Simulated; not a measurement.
# Heat carried by phonons in TePb (Fm-3m), part 2 of 3

Aim: the lattice thermal conductivity of TePb against temperature, and which phonons carry it.

What experiment has found for this phase:
- thermal conductivity 2.4 W/m/K near room temperature (given in “Ultralow thermal conductivity from transverse acoustic phonon suppression in distorted crystalline \alpha-MgAgSb”, 2020, arxiv:2001.07070)
- thermal conductivity 2.4 W/m/K near room temperature (given in “Ultralow thermal conductivity from transverse acoustic phonon suppression in distorted crystalline α-MgAgSb”, 2020, pmc:7029039)

DFT LDA, scalar-relativistic, plane waves, PAW (the session's first sound run).

So far. Step 2 (Probe on a coarse mesh): The start is under -1.7 GPa at this level and looks like an insulator or semiconductor on this mesh.

### Step 4. A second relaxation

The relaxation is run once more from where the first one ended, as the script does after a large change of volume or of the gap, with mesh and occupations reviewed.

File input.yaml:

```yaml
crystal:
  lattice:
    - [0.0, 3.1912201648, 3.1912201648]
    - [3.1912201648, 0.0, 3.1912201648]
    - [3.1912201648, 3.1912201648, 0.0]
  atoms:
    - { symbol: Te, position: [0.5, 0.5, 0.5] }
    - { symbol: Pb, position: [0.0, 0.0, 0.0] }
kpoints:
  mp_grid: { grid: [10, 10, 10] }
hamiltonian:
  xc: lda
scf:
  occupations: { method: gaussian, width: 0.02 }
output:
  forces: true
  stress: true
  eigenvalues: true
  write_density: true
  write_potential: true
  elf: true
  volumetric_format: npy
relax:
  adjacent_minimum: "off"
  f_tol: 0.005
  max_steps: 80
  cell: { stress_tol: 0.05 }
```

Launch:

```
dft run input.yaml --threads 4 --pin off --max-ram 16384MiB --backend cpu --events-out ev --progress --plain --runs-dir out
```

Numbers of over 12 decimals in the logs are rounded to 6 here.

What it wrote:

```text
[...]
Crystal: 2 atoms, lattice volume = 64.998 Å³
Basis set: ecut = 420 eV, 1243 PW (Γ)
Bands: 19, of which v1, the nominal top of the filled ones, is band 15 counted from 1 (14 counted from 0)
Symmetry: 48 space group operations
[...]
k-points: 47 of 1000
[...]
SCF iter   1: F=—  HF=-18430.273859 eV  |F-HF|=—  |Δ(HF+E_count)|=         —  Δρ=4.38e-3  dr2=6.66e-3  ethr=1.77e-3  ⟨swp⟩=6.7  Hψ=4737  notcnv=0
[...]
SCF iter   6: F=-18430.269301 eV  HF=-18430.269301 eV  |F-HF|=1.27e-9  |Δ(HF+E_count)|=   3.25e-7  Δρ=5.68e-6  dr2=1.52e-8  ethr=3.33e-10  ⟨swp⟩=10.8  Hψ=7123  notcnv=0
SCF 1 converged in 6 iterations: F = -18430.269301 eV  dr2 = 1.52e-8
[...]
relax step   1: F+E_penalty+E_count = -18430.26930078 eV  Δ(F+E_penalty+E_count) = +0.000e0 eV  max|allowed force component| = 1.782e-29 eV/Å  Δτ_max = 0.0000 Å  P = -0.059 GPa  Ω = 64.998 Å³  (6 SCF iters, dr2 threshold 1.00e-7 eV, accepted)
Crystal: 2 atoms, lattice volume = 64.885 Å³
[...]
SCF iter   6: F=-18430.269332 eV  HF=-18430.269332 eV  |F-HF|=0.00e0  |Δ(HF+E_count)|=  7.28e-12  Δρ=1.15e-8  dr2=7.23e-14  ethr=1.00e-12  ⟨swp⟩=4.8  Hψ=3926  notcnv=0
SCF 2 converged in 6 iterations: F = -18430.269332 eV  dr2 = 7.23e-14
relax step   2: F+E_penalty+E_count = -18430.26933183 eV  Δ(F+E_penalty+E_count) = -3.105e-5 eV  max|allowed force component| = 2.735e-29 eV/Å  Δτ_max = 0.0000 Å  P = +0.026 GPa  Ω = 64.885 Å³  energy of the carried Pulay correction = +1.925e-5 eV  (6 SCF iters, accepted)
[...]
SCF iter   1: F=—  HF=-18430.269312 eV  |F-HF|=—  |Δ(HF+E_count)|=         —  Δρ=2.18e-6  dr2=5.91e-10  ethr=2.41e-7  ⟨swp⟩=3.6  Hψ=7195  notcnv=0
eigensolver tolerance schedule: the retry pair's looser diagonalisation over-reported the residual by 122202.75 of it (diagonalisation noise at an unbounded share of the residual, at the tolerance the schedule requests for it); recorded, not acted on — ethr = c·dr2/N_el stays at c = 1.0e-1
SCF iter   2: F=—  HF=-18430.269311 eV  |F-HF|=—  |Δ(HF+E_count)|=   9.01e-7  Δρ=1.28e-6  dr2=2.79e-10  ethr=1.97e-12  ⟨swp⟩=4.3  Hψ=2558  notcnv=0
[...]
SCF iter   8: F=-18430.269311 eV  HF=-18430.269311 eV  |F-HF|=3.64e-12  |Δ(HF+E_count)|=  1.09e-11  Δρ=4.28e-10  dr2=9.37e-17  ethr=1.00e-12  ⟨swp⟩=3.0  Hψ=2605  notcnv=0
SCF 3 converged in 8 iterations: F = -18430.269311 eV  dr2 = 9.37e-17
relax step   3: F+E_penalty+E_count = -18430.26931128 eV  Δ(F+E_penalty+E_count) = +2.055e-5 eV  max|allowed force component| = 5.022e-29 eV/Å  Δτ_max = 0.0000 Å  P = +0.026 GPa  Ω = 64.885 Å³  stress off target by 2.59e-2 GPa  SCF on the basis re-selected at this cell (its energy is not comparable with the rows above)  (8 SCF iters)
[...]
SCF converged after 8 iterations
Free energy (F): -18430.269311 eV
[...]
Internal energy: -18430.269311 eV  (E = F + TS)
E sigma→0 (E₀):  -18430.269311 eV
Fermi energy:    9.267859 eV
[...]
--- Stress (GPa, compression-positive) ---
        0.025856      -0.000000      -0.000000
       -0.000000       0.025856      -0.000000
       -0.000000      -0.000000       0.025856
  P = ⅓ Tr σ = 0.0259 GPa (0.259 kbar)
--- Band table (eV; the first three rows and the last of 47) ---
  k-point 0: bands = [... 11 lower, 3.3496, 7.5055, 7.5055, 7.5055, 13.0265, 13.0265, 13.0265, 14.7512]
  k-point 1: bands = [... 11 lower, 3.0311, 7.5330, 7.5330, 7.6919, 12.4632, 12.6060, 12.6060, 14.5663]
  k-point 2: bands = [... 11 lower, 2.2657, 7.6184, 7.6184, 8.0760, 11.4803, 11.7739, 11.7739, 14.6193]
  k-point 46: bands = [... 11 lower, 0.8385, 4.6749, 5.2043, 8.1324, 11.0814, 13.5924, 14.7176, 15.3545]
--- Relaxed structure (2 steps of the walk, 2 accepted, 1 SCFs on fresh bases) ---
[...]
cell:  # Å, volume = 64.8846 Å³
    - [0, 3.189363, 3.189363]
    - [3.189363, 0, 3.189363]
    - [3.189363, 3.189363, 0]
  atoms:
    - { symbol: Te, position: [0.500000, 0.500000, 0.500000] }
    - { symbol: Pb, position: [0, 0, 0] }
```

Wall time 3.5 s (4 threads of Arm Neoverse V1, shared host); peak memory 0.4 GiB; 12 s of CPU time.

Little changed from the start: no atom moved by 0.005 Å and no cell edge by 0.1 %.

This step gave:

| Quantity | Value |
| --- | --- |
| pressure | 0.02586 GPa |
| gap on the k-mesh | 0.5684 eV |
| volume per atom | 32.44 Å³ |

ELF in the ac plane of the conventional cell at fractional y = 0.000, with atoms of Te and Pb within 0.2 Å of it. It is the smooth field of the valence electrons, not physical close to the nuclei.

Ten even steps from '_' (0.01) to '@' (0.62), each cell a mean:
```
__::**++++@@%%++..__::##@@##==**==..
==++**====%%@@##++==**%%@@**--++**==
**++==--::**@@@@%%%%@@@@%%==::==++**
====--....--**%%@@@@%%##==....::--==
##**++::....::==++++==--::....==**##
@@@@@@**::..--==++++==--::::==%%@@@@
##%%@@@@++--==********++----##@@%%##
::==%%@@**==++++::..==**====%%@@**::
__::##@@##==**==____..**++++@@%%==__
__::##@@##==**==..__::**++++@@%%++..
==**%%@@**--++**====++**====%%@@##++
%%@@@@%%==::==++****++==--::**@@@@%%
@@%%##==....::--======--....--**%%@@
++==--::....==**####**++::....::==++
++==--::::==%%@@@@@@@@@@**::..--==++
****++----##@@%%####%%@@@@++--==****
..==**====%%@@**::::==%%@@**==++++::
__..**++++@@%%==____::##@@##==**==__
```
Columns run along a (6.4 Å), rows up along c (6.4 Å), edges of the conventional cell, whose origin can differ from the input's. Atoms in or near the plane, at fractional coordinates: Te at (0.50, 0.00), Te at (0.00, 0.50), Pb at (0.00, 0.00), Pb at (0.50, 0.50).

Electrostatic potential energy in the ac plane of the conventional cell at fractional y = 0.000, with atoms of Te and Pb within 0.2 Å of it. With pseudopotentials it is smooth inside the atoms' cores, unlike the true potential.

Ten even steps from '0' (-32 eV) to '9' (34 eV), each cell a mean:
```
101565459973565301
003566535644566410
245666654345666643
566666665566666665
666666666666666666
556666655456666655
334666531024666543
853566400002566447
983565201200465369
973565301101565459
644566410003566535
345666643245666654
566666665566666665
666666666666666666
456666655556666655
024666543334666531
002566447853566400
200465369983565201
```
Columns run along a (6.4 Å; values clipped at the 3rd and 97th percentile), rows up along c (6.4 Å), edges of the conventional cell, whose origin can differ from the input's. Atoms in or near the plane, at fractional coordinates: Te at (0.50, 0.00), Te at (0.00, 0.50), Pb at (0.00, 0.00), Pb at (0.50, 0.50).

Valence density in the ac plane of the conventional cell at fractional y = 0.000, with atoms of Te and Pb within 0.2 Å of it. It is the smooth field of the valence electrons, not physical close to the nuclei.

Ten steps, logarithmic in the rise over the least value, from '_' (0 e/Å³) to '@' (15 e/Å³), each cell a mean:
```
%%##==::....--**@@@@##==::....--**%%
**++--......::==****++--......::==**
----..______..::------::..____..::--
....__________....::....________....
....__________........__________....
::::..________..::::::..______....::
++--::..____..--==++==::..__..::--==
%%**--::....--++####**==::....--++##
@@%%++::....--**%%%%##++::..::--**@@
@@##==::....--**%%%%##==::....--**@@
**++--......::==****++--......::==**
----::..____..::------..______..::--
::....________........__________....
....__________........__________....
::::..______....::::::..________..::
++==::..__..::--==++--::..____..--==
##**==::....--++##%%**--::....--++##
%%##++::..::--**@@@@%%++::....--**%%
```
Columns run along a (6.4 Å), rows up along c (6.4 Å), edges of the conventional cell, whose origin can differ from the input's. Atoms in or near the plane, at fractional coordinates: Te at (0.50, 0.00), Te at (0.00, 0.50), Pb at (0.00, 0.00), Pb at (0.50, 0.50).

### Step 5. Relaxing to small residual forces and stress

The thresholds are tightened for a last relaxation ahead of the phonons, and where mesh or smearing change with them the cell follows.

File input.yaml:

```yaml
crystal:
  lattice:
    - [0.0, 3.1893632327, 3.1893632327]
    - [3.1893632327, 0.0, 3.1893632327]
    - [3.1893632327, 3.1893632327, 0.0]
  atoms:
    - { symbol: Te, position: [0.5, 0.5, 0.5] }
    - { symbol: Pb, position: [0.0, 0.0, 0.0] }
kpoints:
  mp_grid: { grid: [10, 10, 10] }
hamiltonian:
  xc: lda
scf:
  occupations: { method: fixed }
output:
  forces: true
  stress: true
  eigenvalues: true
relax:
  adjacent_minimum: "off"
  f_tol: 0.001
  max_steps: 60
  cell: { stress_tol: 0.01 }
```

What it wrote:

```text
[...]
Crystal: 2 atoms, lattice volume = 64.885 Å³
Basis set: ecut = 420 eV, 1243 PW (Γ)
Bands: 19, of which v1, the nominal top of the filled ones, is band 15 counted from 1 (14 counted from 0)
Symmetry: 48 space group operations
[...]
k-points: 47 of 1000
[...]
k-point 46: bands = [... 11 lower, 0.8317, 4.6701, 5.1993, 8.1248, 11.0727, 13.5846, 14.7079, 15.3439]
--- Relaxed structure (3 steps of the walk, 3 accepted, 1 SCFs on fresh bases) ---
[...]
cell:  # Å, volume = 64.9190 Å³
    - [0, 3.189925, 3.189925]
    - [3.189925, 0, 3.189925]
    - [3.189925, 3.189925, 0]
  atoms:
    - { symbol: Te, position: [0.5, 0.5, 0.5] }
    - { symbol: Pb, position: [0, 0, 0] }
[key lines of the parts left out:]
SCF converged after 5 iterations
Free energy (F): -18430.269318 eV
Fermi energy:    8.974700 eV
P = ⅓ Tr σ = 0.0001 GPa (0.001 kbar)
```

Elapsed: 4.4 s, on 4 threads; peak memory 0.4 GiB.

Little changed from the start: no atom moved by 0.005 Å and no cell edge by 0.1 %.

This step gave:

| Item | Value |
| --- | --- |
| pressure | 7.57e-5 GPa |
| gap on the k-mesh | 0.5696 eV |
| volume per atom | 32.46 Å³ |

The residual pressure is 7.6e-5 GPa, small enough for phonons.

### Step 6. Relaxing at another setting

The functional, the potentials or the cutoff change, so the crystal is relaxed again at the new setting.

This step: DFT LDA, spin-orbit coupling, plane waves, PAW.

input.yaml, the sections that differ from step 5:

```yaml
crystal:
  lattice:
    - [0.0, 3.1899254629, 3.1899254629]
    - [3.1899254629, 0.0, 3.1899254629]
    - [3.1899254629, 3.1899254629, 0.0]
  atoms:
    - { symbol: Te, position: [0.5, 0.5, 0.5] }
    - { symbol: Pb, position: [0.0, 0.0, 0.0] }
hamiltonian:
  xc: lda
  pseudopotentials: { kind: paw_fr }
magnetization:
  noncollinear: true
  spin_orbit: true
# kpoints, scf, output, relax: as in step 5
```

What it wrote:

```text
[...]
non-collinear run that drives no moment, with spin-orbit: no starting moment large enough to seed its density (crystal.atoms[].spin), no starting occupations that ask for one, no magnetisation constraint and no magnetic field, so the semilocal B_xc is pinned to zero
Crystal: 2 atoms, lattice volume = 64.919 Å³
Basis set: ecut = 420 eV, 1243 PW (Γ)
Bands: 38, of which v1, the nominal top of the filled ones, is band 30 counted from 1 (29 counted from 0)
Symmetry: 48 space group operations + 48 with time reversal
[...]
k-points: 47 of 1000
Projection manifold: j_resolved (fully-relativistic pseudo-atomic orbitals)
[...]
SCF iter   1: F=—  HF=-18469.947712 eV  |F-HF|=—  |Δ(HF+E_count)|=         —  Δρ=2.43e-2  dr2=9.87e-1  dr2_m=0.00e0 (ungated)  ethr=3.10e-3  |M|=0.00e0 ∫|m|=0.00e0 μB  |m|>n=0.0e0 m-floor=0.0e0 τ_xc=0.0e0  β_m=0.30  ⟨swp⟩=5.6  Hψ=3786  notcnv=0  defer=170
[...]
SCF iter   7: F=-18469.618808 eV  HF=-18469.618808 eV  |F-HF|=3.56e-9  |Δ(HF+E_count)|=   7.66e-8  Δρ=2.67e-6  dr2=4.81e-9  dr2_m=0.00e0 (ungated)  ethr=3.33e-10  |M|=0.00e0 ∫|m|=0.00e0 μB  |m|>n=0.0e0 m-floor=0.0e0 τ_xc=0.0e0  ⟨swp⟩=14.8  Hψ=5552  notcnv=0
SCF 1 converged in 7 iterations: F = -18469.618808 eV  dr2 = 4.81e-9
[...]
relax step   1: F+E_penalty+E_count = -18469.61880821 eV  Δ(F+E_penalty+E_count) = +0.000e0 eV  max|allowed force component| = 1.854e-29 eV/Å  Δτ_max = 0.0000 Å  P = -0.288 GPa  Ω = 64.919 Å³  (7 SCF iters, dr2 threshold 1.00e-7 eV, accepted)
Crystal: 2 atoms, lattice volume = 64.369 Å³
Projection manifold: j_resolved (fully-relativistic pseudo-atomic orbitals)
[...]
SCF iter   3: F=-18469.619208 eV  HF=-18469.619208 eV  |F-HF|=2.37e-9  |Δ(HF+E_count)|=   7.66e-7  Δρ=9.43e-6  dr2=2.53e-8  dr2_m=0.00e0 (ungated)  ethr=6.67e-10  |M|=0.00e0 ∫|m|=0.00e0 μB  |m|>n=0.0e0 m-floor=0.0e0 τ_xc=0.0e0  ⟨swp⟩=10.0  Hψ=5437  notcnv=0
SCF 2 converged in 3 iterations: F = -18469.619208 eV  dr2 = 2.53e-8
relax step   2: F+E_penalty+E_count = -18469.61920766 eV  Δ(F+E_penalty+E_count) = -3.994e-4 eV  max|allowed force component| = 4.799e-30 eV/Å  Δτ_max = 0.0000 Å  P = +0.114 GPa  Ω = 64.369 Å³  energy of the carried Pulay correction = +9.524e-5 eV  (3 SCF iters, dr2 threshold 2.00e-7 eV, accepted)
Crystal: 2 atoms, lattice volume = 64.524 Å³
Projection manifold: j_resolved (fully-relativistic pseudo-atomic orbitals)
[...]
SCF iter   3: F=-18469.619235 eV  HF=-18469.619235 eV  |F-HF|=2.20e-9  |Δ(HF+E_count)|=   1.29e-7  Δρ=3.37e-6  dr2=4.97e-9  dr2_m=0.00e0 (ungated)  ethr=1.09e-10  |M|=0.00e0 ∫|m|=0.00e0 μB  |m|>n=0.0e0 m-floor=0.0e0 τ_xc=0.0e0  ⟨swp⟩=8.5  Hψ=5247  notcnv=0
SCF 3 converged in 3 iterations: F = -18469.619235 eV  dr2 = 4.97e-9
relax step   3: F+E_penalty+E_count = -18469.61923522 eV  Δ(F+E_penalty+E_count) = -2.757e-5 eV  max|allowed force component| = 1.150e-29 eV/Å  Δτ_max = 0.0000 Å  P = -0.001 GPa  Ω = 64.524 Å³  energy of the carried Pulay correction = +6.819e-5 eV  (3 SCF iters, dr2 threshold 3.27e-8 eV, accepted)
Projection manifold: j_resolved (fully-relativistic pseudo-atomic orbitals)
[...]
SCF iter   5: F=-18469.619163 eV  HF=-18469.619163 eV  |F-HF|=3.64e-12  |Δ(HF+E_count)|=  1.46e-11  Δρ=4.89e-8  dr2=4.30e-13  dr2_m=0.00e0 (ungated)  ethr=1.00e-12  |M|=0.00e0 ∫|m|=0.00e0 μB  |m|>n=0.0e0 m-floor=0.0e0 τ_xc=0.0e0  ⟨swp⟩=14.0  Hψ=6229  notcnv=0
SCF 4 converged in 5 iterations: F = -18469.619163 eV  dr2 = 4.30e-13
relax step   4: F+E_penalty+E_count = -18469.61916272 eV  Δ(F+E_penalty+E_count) = +7.250e-5 eV  max|allowed force component| = 9.433e-30 eV/Å  Δτ_max = 0.0000 Å  P = -0.002 GPa  Ω = 64.524 Å³  stress off target by 1.74e-3 GPa  SCF on the basis re-selected at this cell (its energy is not comparable with the rows above)  (5 SCF iters)
[...]
SCF converged after 5 iterations
Magnetization: |M| = 0.0000 μB,  M = (+0.0000, +0.0000, +0.0000) μB
Absolute magnetization: 0.0000 μB (∫|m|)
  site 0: m = (+0.0000, +0.0000, +0.0000) μB, |m| = 0.0000 μB  (R = 1.31 Å)
  site 1: m = (+0.0000, +0.0000, +0.0000) μB, |m| = 0.0000 μB  (R = 1.31 Å)
Free energy (F): -18469.619163 eV
[...]
Internal energy: -18469.619163 eV  (E = F + TS)
E sigma→0 (E₀):  -18469.619163 eV
Fermi energy:    8.923721 eV
[...]
--- Stress (GPa, compression-positive) ---
       -0.001736      -0.000000      -0.000000
       -0.000000      -0.001736      -0.000000
       -0.000000      -0.000000      -0.001736
  P = ⅓ Tr σ = -0.0017 GPa (-0.017 kbar)
--- Band table (eV; the first three rows and the last of 47) ---
  k-point 0: bands = [... 26 lower, 7.8884, 7.8884, 7.8884, 7.8884, 11.5809, 11.5809, 13.7620, 13.7620, ... 4 higher]
  k-point 1: bands = [... 26 lower, 7.9092, 7.9092, 8.0198, 8.0198, 11.2652, 11.2652, 13.1177, 13.1177, ... 4 higher]
  k-point 2: bands = [... 26 lower, 7.9760, 7.9760, 8.3225, 8.3225, 10.5708, 10.5708, 12.0758, 12.0758, ... 4 higher]
  k-point 46: bands = [... 26 lower, 5.1464, 5.1464, 8.1653, 8.1653, 10.9698, 10.9698, 13.6612, 13.6612, ... 4 higher]
--- Relaxed structure (3 steps of the walk, 3 accepted, 1 SCFs on fresh bases) ---
[...]
cell:  # Å, volume = 64.5242 Å³
    - [0, 3.183446, 3.183446]
    - [3.183446, 0, 3.183446]
    - [3.183446, 3.183446, 0]
  atoms:
    - { symbol: Te, position: [0.5, 0.5, 0.5] }
    - { symbol: Pb, position: [0, 0, 0] }
```

Elapsed: 23 s, on 4 threads; peak memory 0.67 GiB; 90 s of CPU time.

The steps of the relaxation:

```
step  energy less that of the first step (eV)  largest force component (eV/Å)  pressure (GPa)  volume (Å³)
   1                                   0.0000                          0.0000           -0.29        64.92
   2                                  -0.0004                          0.0000            0.11        64.37
   3                                  -0.0004                          0.0000            0.00        64.52
  4*                                  -0.0004                          0.0000            0.00        64.52
```

Relaxation steps marked * repeat the geometry before them on a plane-wave basis chosen anew for their cell, so energy and pressure can jump there.

Forces are held to the 48 operations that the run works with; a distortion that breaks them can't arise in this run.

```
conventional cell, symmetrised  before  after  change
                         a (Å)   6.380  6.367  -0.2 %
                         b (Å)   6.380  6.367  -0.2 %
                         c (Å)   6.380  6.367  -0.2 %
              volume (Å³/atom)   32.46  32.26  -0.6 %
```

Final coordinates:

```
Te Pb
1.0
     0.00000    3.18345    3.18345
     3.18345    0.00000    3.18345
     3.18345    3.18345    0.00000
Te Pb
1 1
Direct
  0.50000 0.50000 0.50000
  0.00000 0.00000 0.00000
```

This step gave:

- pressure: -0.001736 GPa
- gap on the k-mesh: 0.2213 eV
- volume per atom: 32.26 Å³

The residual pressure is -0.0017 GPa, small enough for phonons.

(Continued in part 3 of 3.)

[Logs are printed without paths, hosts, clocks, repeated set-up lines and the standing remarks that a program may print on its own settings, such as how far it seeks lower states.]

[Hosts, paths, dates, database ids (printed as entryN), source tags and the programs' standing remarks are cut or masked in the printed files.]

[A step with changed settings may run another functional than the one named; its input shows which.]
